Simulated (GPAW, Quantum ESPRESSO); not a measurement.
# Core-hole calculation of the Ti K edge in TiAg (P4/mmm), part 4 of 5

Aim: the Ti K edge of TiAg (P4/mmm) by two routes, a Lanczos recursion (XSpectra) and a sum over empty bands (GPAW), to see which features are robust.

Quantum ESPRESSO 7.5 and GPAW 26.7.0; core-hole supercells, plane-wave PAW LDA.

So far. Step 8 (Spectrum with XCH, Ti atom 2 (Quantum ESPRESSO)): The total-energy difference is 4970.99 eV. One term is added: -22.68 eV, since the hole is spin-paired here and a spin-polarised one costs that much less in the free atom (computed apart). The photon energy is then 4948.31 eV. The tabulated edge of the element is 4966 eV. The functional leaves an error in such absolute values: in the free atom LDA prices this hole 13.2 eV below PBE (computed apart), and PBE is itself good to a few eV.

### Step 12. Spectrum without a core hole, Ti atom 2 (GPAW)

Level of this step: X-ray absorption from dipole matrix elements to empty bands, plane-wave PAW LDA (GPAW).

Without a hole the spectrum is the empty density of states of the right symmetry on the absorber, weighted by matrix elements. It needs only the small cell and serves as the baseline. The data set with a hole of occupation 0 only carries the core orbital.

Contents of xas.py:

```python
import numpy as np
from ase import Atoms
from ase.parallel import parprint, paropen
from gpaw import GPAW, PW, FermiDirac, Mixer, MixerDif, setup_paths
from gpaw.test import gen
setup_paths.insert(0, '.')
gen('Ti', name='nch1s', xcname='LDA', corehole=(1, 0, 0), write_xml=True)
from gpaw.mpi import world
world.barrier()

atoms = Atoms('AgTi',
    cell=[[2.902, 0, 0],
     [0, 2.902, 0],
     [0, 0, 4.077]],
    scaled_positions=[[0, 0, 0],
     [0.5, 0.5, 0.5]],
    pbc=True)
atoms.calc = calc = GPAW(legacy_gpaw=True, mode=PW(500), xc='LDA', setups={1: 'nch1s'},
    kpts={'size': (12, 12, 8), 'gamma': True}, occupations=FermiDirac(0.1),
    charge=0, mixer=Mixer(0.1, 5, 50), maxiter=150,
    convergence={'density': 0.0001}, txt='scf.txt')
energy = atoms.get_potential_energy() + calc.get_reference_energy()
ef = calc.get_fermi_level()
out = dict(energy=energy, fermi=ef, forces=atoms.get_forces().tolist())
parprint(f'all-electron energy {energy:.4f} eV, Fermi level {ef:.4f} eV')
ev = np.array([[calc.get_eigenvalues(k, s) for k in range(len(calc.get_ibz_k_points()))] for s in range(calc.get_number_of_spins())])
out['homo'], out['lumo'], out['counts'] = ev[ev < ef].max(), ev[ev > ef].min(), sorted(set((ev < ef).sum((0, 2)).tolist()))
out['filled'] = (ev[:, 0] < ef).sum(1).tolist()

from ase.units import Ha
from gpaw.xas import dipole_matrix_elements
nb = int(calc.get_number_of_electrons() / 2) + 29
top = nb
nscf = calc.fixed_density(kpts={'size': (11, 11, 8), 'gamma': True},
    convergence={'eigenstates': 1.0}, txt='nscf.txt')
nscf.diagonalize_full_hamiltonian(nbands=nb)
cell = atoms.cell.array
ops = [cell.T @ U.T @ np.linalg.inv(cell.T) for U in nscf.wfs.kd.symmetry.op_scc]
E = np.arange(-25, 34, 0.1)
fwhm = np.interp(E, [4, 25], [0.94, 3.5])
Y, X, zero, highest = 0, 0, 1e9, 1e9
for spin in range(nscf.get_number_of_spins()):
    wfs = nscf.wfs
    A = dipole_matrix_elements(wfs.setups[1])
    eps = np.zeros((wfs.kd.nibzkpts, nb))
    d = np.zeros((3, A.shape[1], wfs.kd.nibzkpts, nb), complex)
    for kpt in wfs.kpt_u:
        if kpt.s == spin and 1 in kpt.P_ani:
            eps[kpt.k] = kpt.eps_n * Ha
            d[:, :, kpt.k] = (kpt.weight * wfs.nspins / 2) ** 0.5 * np.inner(A, kpt.P_ani[1])
    world.sum(eps)
    world.sum(d)
    T = np.einsum('amkn,bmkn->abkn', d, d.conj()).real
    T = sum(np.einsum('ai,ijkn,bj->abkn', R, T, R) for R in ops) / len(ops)
    empty = eps > ef
    zero, highest = min(zero, eps[empty].min()), min(highest, eps[:, top - 1].min())
    lines = [(eps, T, empty)] if spin == 0 else lines + [(eps, T, empty)]
for eps, T, empty in lines:
    f = np.einsum('aakn->akn', T).reshape(3, -1)
    x = eps.ravel() - zero
    w = np.interp(x, E, fwhm) / 2.35482
    g = np.exp(-0.5 * ((E[:, None] - x) / w) ** 2) / (w * (2 * np.pi) ** 0.5)
    Y = Y + (f * empty.ravel()) @ g.T
    X = X + (f * ~empty.ravel()) @ g.T
out.update(E=E.round(2).tolist(), xas=Y.tolist(), xes=X.tolist(), zero=zero, valid=highest - zero, nk=len(eps), nb=nb)
for i in range(0, len(E), 10):
    parprint(f'{E[i]:7.2f}', *(f'{v:10.3e}' for v in Y[:, i]))
import json
with paropen('out.json', 'w') as f:
    json.dump(out, f)
```

Command:

```sh
$ OMP_NUM_THREADS=1 mpirun -n 4 gpaw python xas.py
```

Numbers of over 12 decimals in the logs are rounded to 6 here.

Output:

```text
Input parameters:
  convergence: {density: 0.0001}
  kpts: {gamma: True,
         size: (12, 12, 8)}
  maxiter: 150
  mixer: {backend: pulay,
          beta: 0.1,
          method: separate,
          nmaxold: 5,
          weight: 50}
  mode: {ecut: 500.0,
         name: pw}
  occupations: {fixmagmom: False,
                name: fermi-dirac,
                width: 0.1}
  setups: {1: nch1s}

Initialize ...

[...]
*d    :     0.835976
--------------------------------

Diagonalizing with gridspacing h=0.050

state   all-electron     PAW
-------------------------------
3s:      -2.287902    -2.288205
3p:      -1.425558    -1.426242
3d:      -0.164024    -0.164519
*f:                    0.065395
-------------------------------
all-electron energy -167649.7142 eV, Fermi level 8.2971 eV
[...]
32.00  4.427e-07  4.427e-07  4.252e-07
  33.00  4.782e-07  4.782e-07  4.748e-07
[key lines of the parts left out:]
Converged after 12 iterations.
Dipole moment: (-0.000000, -0.000000, -0.000000) |e|*Ang
Free energy:    -11.281996
Fermi level: 8.29714
```

The Ti K spectrum, Ti atom 2, no core hole (energy from the lowest empty level; intensity scaled to a mean of 1 over the first 20 eV; polarised curves are means over the symmetry-equivalent atoms):

| E (eV) | isotropic | ε ⊥ c | ε ∥ c |
| --- | --- | --- | --- |
| -2.0 | 0.00 | 0.00 | 0.00 |
| -1.5 | 0.00 | 0.00 | 0.00 |
| -1.0 | 0.01 | 0.01 | 0.00 |
| -0.5 | 0.13 | 0.19 | 0.03 |
| 0.0 | 0.59 | 0.78 | 0.20 |
| 0.5 | 0.78 | 0.97 | 0.41 |
| 1.0 | 0.52 | 0.60 | 0.35 |
| 1.5 | 0.53 | 0.69 | 0.22 |
| 2.0 | 0.66 | 0.86 | 0.27 |
| 2.5 | 0.64 | 0.73 | 0.45 |
| 3.0 | 0.58 | 0.54 | 0.67 |
| 3.5 | 0.59 | 0.45 | 0.86 |
| 4.0 | 0.63 | 0.49 | 0.91 |
| 4.5 | 0.61 | 0.52 | 0.80 |
| 5.0 | 0.53 | 0.47 | 0.66 |
| 5.5 | 0.48 | 0.45 | 0.54 |
| 6.0 | 0.52 | 0.50 | 0.56 |
| 6.5 | 0.60 | 0.59 | 0.63 |
| 7.0 | 0.67 | 0.67 | 0.67 |
| 7.5 | 0.75 | 0.73 | 0.79 |
| 8.0 | 0.85 | 0.82 | 0.92 |
| 8.5 | 0.94 | 0.91 | 1.00 |
| 9.0 | 1.03 | 0.99 | 1.10 |
| 9.5 | 1.14 | 1.10 | 1.22 |
| 10.0 | 1.24 | 1.22 | 1.26 |
| 10.5 | 1.30 | 1.32 | 1.26 |
| 11.0 | 1.38 | 1.40 | 1.34 |
| 11.5 | 1.47 | 1.46 | 1.49 |
| 12.0 | 1.53 | 1.49 | 1.61 |
| 12.5 | 1.53 | 1.48 | 1.64 |
| 13.0 | 1.49 | 1.44 | 1.59 |
| 13.5 | 1.42 | 1.38 | 1.49 |
| 14.0 | 1.33 | 1.31 | 1.35 |
| 14.5 | 1.21 | 1.21 | 1.22 |
| 15.0 | 1.11 | 1.11 | 1.09 |
| 15.5 | 1.03 | 1.03 | 1.01 |
| 16.0 | 1.00 | 1.01 | 0.98 |
| 16.5 | 1.04 | 1.05 | 1.02 |
| 17.0 | 1.14 | 1.14 | 1.15 |
| 17.5 | 1.28 | 1.26 | 1.31 |
| 18.0 | 1.39 | 1.37 | 1.44 |
| 18.5 | 1.44 | 1.41 | 1.50 |
| 19.0 | 1.40 | 1.37 | 1.45 |
| 19.5 | 1.28 | 1.25 | 1.33 |
| 20.0 | 1.13 | 1.11 | 1.17 |
| 20.5 | 0.99 | 0.98 | 1.03 |
| 21.0 | 0.91 | 0.90 | 0.93 |
| 21.5 | 0.88 | 0.88 | 0.88 |
| 22.0 | 0.88 | 0.89 | 0.86 |
| 22.5 | 0.89 | 0.91 | 0.85 |
| 23.0 | 0.89 | 0.91 | 0.84 |
| 23.5 | 0.86 | 0.89 | 0.81 |
| 24.0 | 0.83 | 0.86 | 0.78 |
| 24.5 | 0.80 | 0.82 | 0.76 |
| 25.0 | 0.77 | 0.79 | 0.74 |
| 25.5 | 0.75 | 0.76 | 0.73 |
| 26.0 | 0.74 | 0.75 | 0.73 |
| 26.5 | 0.74 | 0.74 | 0.73 |
| 27.0 | 0.74 | 0.74 | 0.74 |
| 27.5 | 0.74 | 0.73 | 0.74 |
| 28.0 | 0.73 | 0.73 | 0.74 |
| 28.5 | 0.73 | 0.73 | 0.73 |
| 29.0 | 0.73 | 0.74 | 0.73 |
| 29.5 | 0.74 | 0.75 | 0.72 |
| 30.0 | 0.75 | 0.76 | 0.72 |
| 30.5 | 0.77 | 0.78 | 0.73 |
| 31.0 | 0.78 | 0.80 | 0.75 |
| 31.5 | 0.81 | 0.82 | 0.78 |
| 32.0 | 0.84 | 0.85 | 0.82 |

Main maxima below 30 eV (height): 0.4 eV (0.80), 2.1 eV (0.67), 4.2 eV (0.64), 12.2 eV (1.54) and 18.5 eV (1.44). 

The same matrix elements for filled bands give the Ti K emission of Ti atom 2 (ground-state approximation; energy from the lowest empty level, largest value 1):

| E (eV) | emission |
| --- | --- |
| -24.00 | 0.00 |
| -23.25 | 0.00 |
| -22.50 | 0.00 |
| -21.75 | 0.00 |
| -21.00 | 0.00 |
| -20.25 | 0.00 |
| -19.50 | 0.00 |
| -18.75 | 0.00 |
| -18.00 | 0.00 |
| -17.25 | 0.00 |
| -16.50 | 0.00 |
| -15.75 | 0.00 |
| -15.00 | 0.00 |
| -14.25 | 0.00 |
| -13.50 | 0.00 |
| -12.75 | 0.00 |
| -12.00 | 0.00 |
| -11.25 | 0.00 |
| -10.50 | 0.00 |
| -9.75 | 0.00 |
| -9.00 | 0.00 |
| -8.25 | 0.00 |
| -7.50 | 0.01 |
| -6.75 | 0.09 |
| -6.00 | 0.51 |
| -5.25 | 0.99 |
| -4.50 | 0.70 |
| -3.75 | 0.37 |
| -3.00 | 0.35 |
| -2.25 | 0.43 |
| -1.50 | 0.71 |
| -0.75 | 0.95 |
| 0.00 | 0.67 |
| 0.75 | 0.04 |
| 1.50 | 0.00 |
| 2.25 | 0.00 |
| 3.00 | 0.00 |

Emission maxima: -5.2 eV (1.00) and -0.4 eV (0.99).

### Step 13. Supercell without a hole, the energy reference (GPAW)

Total energies of two programs can't be mixed, so the cell and mesh of GPAW's hole run get a reference energy of their own.

Contents of scf.py:

```python
import numpy as np
from ase import Atoms
from ase.parallel import parprint, paropen
from gpaw import GPAW, PW, FermiDirac, Mixer, MixerDif, setup_paths
from gpaw.test import gen
setup_paths.insert(0, '.')
gen('Ti', name='nch1s', xcname='LDA', corehole=(1, 0, 0), write_xml=True)
from gpaw.mpi import world
world.barrier()

atoms = Atoms('Ag4Ti4',
    cell=[[2.902, 2.902, 4.077],
     [-2.902, 2.902, -4.077],
     [-2.902, 2.902, 4.077]],
    scaled_positions=[[0, 0, 0],
     [0.5, 0.5, 0],
     [0, 0.5, 0.5],
     [0.5, 0, 0.5],
     [0.5, 0, 0],
     [0, 0.5, 0],
     [0.5, 0.5, 0.5],
     [0, 0, 0.5]],
    pbc=True)
atoms.calc = calc = GPAW(legacy_gpaw=True, mode=PW(500), xc='LDA', setups={4: 'nch1s'},
    kpts={'size': (6, 6, 6), 'gamma': True}, occupations=FermiDirac(0.1),
    charge=0, mixer=Mixer(0.1, 5, 50), maxiter=150,
    convergence={'density': 0.0001}, txt='scf.txt')
energy = atoms.get_potential_energy() + calc.get_reference_energy()
ef = calc.get_fermi_level()
out = dict(energy=energy, fermi=ef, forces=atoms.get_forces().tolist())
parprint(f'all-electron energy {energy:.4f} eV, Fermi level {ef:.4f} eV')
ev = np.array([[calc.get_eigenvalues(k, s) for k in range(len(calc.get_ibz_k_points()))] for s in range(calc.get_number_of_spins())])
out['homo'], out['lumo'], out['counts'] = ev[ev < ef].max(), ev[ev > ef].min(), sorted(set((ev < ef).sum((0, 2)).tolist()))
out['filled'] = (ev[:, 0] < ef).sum(1).tolist()
import json
with paropen('out.json', 'w') as f:
    json.dump(out, f)
```

Command:

```sh
$ OMP_NUM_THREADS=1 mpirun -n 4 gpaw python scf.py
```

Output:

```text
Input parameters:
  convergence: {density: 0.0001}
  kpts: {gamma: True,
         size: (6, 6, 6)}
  maxiter: 150
  mixer: {backend: pulay,
          beta: 0.1,
          method: separate,
          nmaxold: 5,
          weight: 50}
  mode: {ecut: 500.0,
         name: pw}
  occupations: {fixmagmom: False,
                name: fermi-dirac,
                width: 0.1}
  setups: {4: nch1s}

Initialize ...

[...]
4s(2) :    -0.168799     0.990650
3p(6) :    -1.425558     0.436626
4p(0) :    -0.056429     0.981035
3d(2) :    -0.164024     0.588737
*d    :     0.835976
--------------------------------

Diagonalizing with gridspacing h=0.050

state   all-electron     PAW
-------------------------------
3s:      -2.287902    -2.288205
3p:      -1.425558    -1.426242
3d:      -0.164024    -0.164519
*f:                    0.065395
-------------------------------
all-electron energy -670598.8536 eV, Fermi level 8.2989 eV
[key lines of the parts left out:]
Converged after 18 iterations.
Dipole moment: (-0.000000, -0.000000, -0.000000) |e|*Ang
Free energy:    -45.126132
Fermi level: 8.29892
```

Reference energy: -670598.854 eV with the cores included.

(Part 4 of 5 ends here.)

[Banner, clock and machine lines of the logs are left out without a mark of their own.]

[Logs are printed without paths, hosts, clocks, repeated set-up lines and the standing remarks that a program may print on its own settings, such as how far it seeks lower states.]

[Hosts, paths, dates, database ids (printed as entryN), source tags and the programs' standing remarks are cut or masked in the printed files.]

[Lists of maxima count a maximum above −3 eV only where it reaches 4 % of the highest in the window and stands out from its surroundings by 2 % of it (1.5 % where it reaches 55 %); shoulders and weaker maxima are passed over, and of the rest the first, up to two pre-edge ones and the few strongest are named.]
